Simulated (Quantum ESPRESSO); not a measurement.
# ZrPbO3 (Pm-3m): depth of a soft-mode well, with a fit

Aim: the energy of ZrPbO3 (Pm-3m) along its softest mode at Γ, fitted by an even polynomial.

Method: DFT LDA, scalar-relativistic, plane waves, PseudoDojo norm-conserving pseudopotentials, in Quantum ESPRESSO 7.5.

## (1) The relaxed structure

The structure is cubic, space group Pm-3m (No. 221). The conventional cell has a = 4.108 Å, b = 4.108 Å, c = 4.108 Å, α = 90.00°, β = 90.00°, γ = 90.00°. Nearest to Zr lie 6 O at 2.05 Å. Nearest to Pb lie 12 O at 2.90 Å. O has 2 Zr at 2.05 Å nearest. Farther neighbours and most contacts between anions are not listed.

As a file:

```
CELL_PARAMETERS angstrom
4.10777 0.00000 0.00000
0.00000 4.10777 0.00000
0.00000 0.00000 4.10777
ATOMIC_POSITIONS crystal
Zr 0.00000 0.00000 0.00000
Pb 0.50000 0.50000 0.50000
O 0.50000 0.00000 0.00000
O 0.00000 0.00000 0.50000
O 0.00000 0.50000 0.00000
```

This is the cell after its relaxation at this level of theory, not the database cell from which that began.

## (2) The unstable mode

Linear response at Γ, with the sum rule, finds imaginary modes; the lowest is taken, along z where it is degenerate, and its pattern is scaled so that the atom that moves most moves by Q. Cutoff 92 Ry, k mesh 8×8×8.

Output:

```text
[banners, grids, parts of the stress and lines that vanish by symmetry left out]
Program DYNMAT v.7.5
     Reading Dynamical Matrix from file g.dyn
     ...Force constants read
     ...epsilon and Z* read
     A direction for q was not specified:TO-LO splitting will be absent

     Polarizability (A^3 units)
     multiply by 0.336884 for Clausius-Mossotti correction
        32.571565    0.000000    0.000000
         0.000000   32.571565    0.000000
[...]
IR activities are in (D/A)^2/amu units

# mode   [cm-1]    [THz]      IR
    1   -141.50   -4.2421   25.8355
    2   -141.50   -4.2421   25.8355
[...]
14    578.03   17.3290   26.5061
   15    578.03   17.3290   26.5061

Electronic dielectric permittivity tensor (relative, adimensional)
[...]
... with zone-center polar mode contributions
[...]
-0.000000   22.618811    0.000000
        -0.000000    0.000000   22.618811

=------------------------------------------------------------------------------=
   JOB DONE.
=------------------------------------------------------------------------------=
[end of the log left out, with the tail of the file of modes that dynmat.x writes under the same name]
```

The mode has the frequency 141.5i cm⁻¹ and the mass m = Σ Mᵢ uᵢ² = 47.25 u for this scaling.

```
atom      x      y       z
 Zr1  0.000  0.000   0.108
 Pb2  0.000  0.000  -0.234
  O3  0.000  0.000   1.000
  O4  0.000  0.000   0.419
  O5  0.000  0.000   1.000
```

## (3) Energies along the mode

Single points at fixed cell, with no other coordinate relaxed.

From the run at Q = 0.056 Å; the symmetric cell has -4644.5720 eV:

Output:

```text
[banners, grids, parts of the stress and lines that vanish by symmetry left out]
[banner, memory and clock lines left out]
Program PWSCF v.7.5

[...]
kinetic-energy cutoff     =      92.0000  Ry
     charge density cutoff     =     368.0000  Ry
     scf convergence threshold =      1.0E-11
[...]
Exchange-correlation= SLA  PW   NOGX NOGC
                           (   1   4   0   0   0   0   0)
[...]
8 Sym. Ops. (no inversion) found
[...]
number of k points=    75
[...]
End of self-consistent calculation
[...]
highest occupied, lowest unoccupied level (ev):     9.9603   12.3292
!    total energy              =    -341.37013779 Ry
[...]
convergence has been achieved in  18 iterations
[...]
atom    1 type  1   force =     0.00000000    0.00000000    0.00171509
     atom    2 type  2   force =     0.00000000    0.00000000   -0.00769103
     atom    3 type  3   force =     0.00000000    0.00000000    0.00246933
     atom    4 type  3   force =     0.00000000    0.00000000    0.00103729
     atom    5 type  3   force =     0.00000000    0.00000000    0.00246933
     Total force =     0.008681     Total SCF correction =     0.000000

     XML data file, charge density, pseudopotentials, collected wavefunctions
```

The point at Q = 0.393 Å is held back.

```
Q (Å)  energy change (meV/cell)
    0                      0.00
0.056                     -5.38
0.112                    -20.59
0.168                    -43.04
0.225                    -69.27
0.281                    -93.43
0.337                   -110.57
0.393                         ?
0.449                   -100.78
0.505                    -62.04
```

## (4) The fit

Least squares on E = a Q² + b Q⁴ + c Q⁶ gives a = -1704 meV/Å², b = 6948 meV/Å⁴ and c = -4788 meV/Å⁶. The minimum lies at Q = 0.380 Å, 115.6 meV a cell below the symmetric structure.

The curvature at Q = 0 is m ω² = 2a, so ω = 521.47 √(2a/m) cm⁻¹ with a in eV/Å² and m in u: 140.1i cm⁻¹, against 141.5i from linear response. At Q = 0.393 Å the fit predicts -115.13 meV.

## (5) The point that was held back

Output:

```text
[banners, grids, parts of the stress and lines that vanish by symmetry left out]
[banner, memory and clock lines left out]
Program PWSCF v.7.5

[...]
kinetic-energy cutoff     =      92.0000  Ry
     charge density cutoff     =     368.0000  Ry
     scf convergence threshold =      1.0E-11
[...]
Exchange-correlation= SLA  PW   NOGX NOGC
                           (   1   4   0   0   0   0   0)
[...]
8 Sym. Ops. (no inversion) found
[...]
number of k points=    75
[...]
End of self-consistent calculation
[...]
highest occupied, lowest unoccupied level (ev):    10.0488   12.2356
!    total energy              =    -341.37819294 Ry
[...]
convergence has been achieved in  17 iterations
[...]
atom    1 type  1   force =     0.00000000    0.00000000    0.03979769
     atom    2 type  2   force =     0.00000000    0.00000000   -0.02571691
     atom    3 type  3   force =     0.00000000    0.00000000   -0.00615020
     atom    4 type  3   force =     0.00000000    0.00000000   -0.00178039
     atom    5 type  3   force =     0.00000000    0.00000000   -0.00615020
     Total force =     0.048208     Total SCF correction =     0.000001

     XML data file, charge density, pseudopotentials, collected wavefunctions
```

It lies at -114.97 meV, 0.15 meV from the prediction.

## (6) Summary of results

```
depth of the well        : 115.6 meV a cell
amplitude at the minimum : 0.38 Å
```

Along this mode ZrPbO3 (Pm-3m) gains 115.6 meV a cell at Q = 0.38 Å, which is 4.47 times k_BT at 300 K. The curvature of the fit and the linear response differ by 1 % in frequency. Strain and the other modes were held fixed; relaxing them can only deepen the well. A depth for one cell is no transition temperature: that needs the coupling between cells.

Wall times in the study that this comes from, which may hold more runs than are used here (LDA, ZrPbO3, 5 atoms, k-mesh 8×8×8, cutoff 92 Ry), on shared hosts:

| program | run | hardware | runs | wall time |
| --- | --- | --- | --- | --- |
| Quantum ESPRESSO's pw.x | SCF | 4 MPI ranks of Arm Neoverse V1 | 10 | 41 to 95 s each |
| Quantum ESPRESSO's ph.x | phonons by linear response | 4 MPI ranks of Arm Neoverse V1 | 1 | 25 min |
| Quantum ESPRESSO's dynmat.x | zone-centre modes, IR and Raman | 1 thread of Arm Neoverse V1 | 1 | 0.48 s |

Each time is that of one step. Some steps read the files of earlier runs, which need not all be listed here.

[Host names and launcher messages were left out of these logs when they were recorded.]

[Logs are printed without paths, hosts, clocks, repeated set-up lines and the standing remarks that a program may print on its own settings, such as how far it seeks lower states.]

[Hosts, paths, dates, database ids (printed as entryN), source tags and the programs' standing remarks are cut or masked in the printed files.]
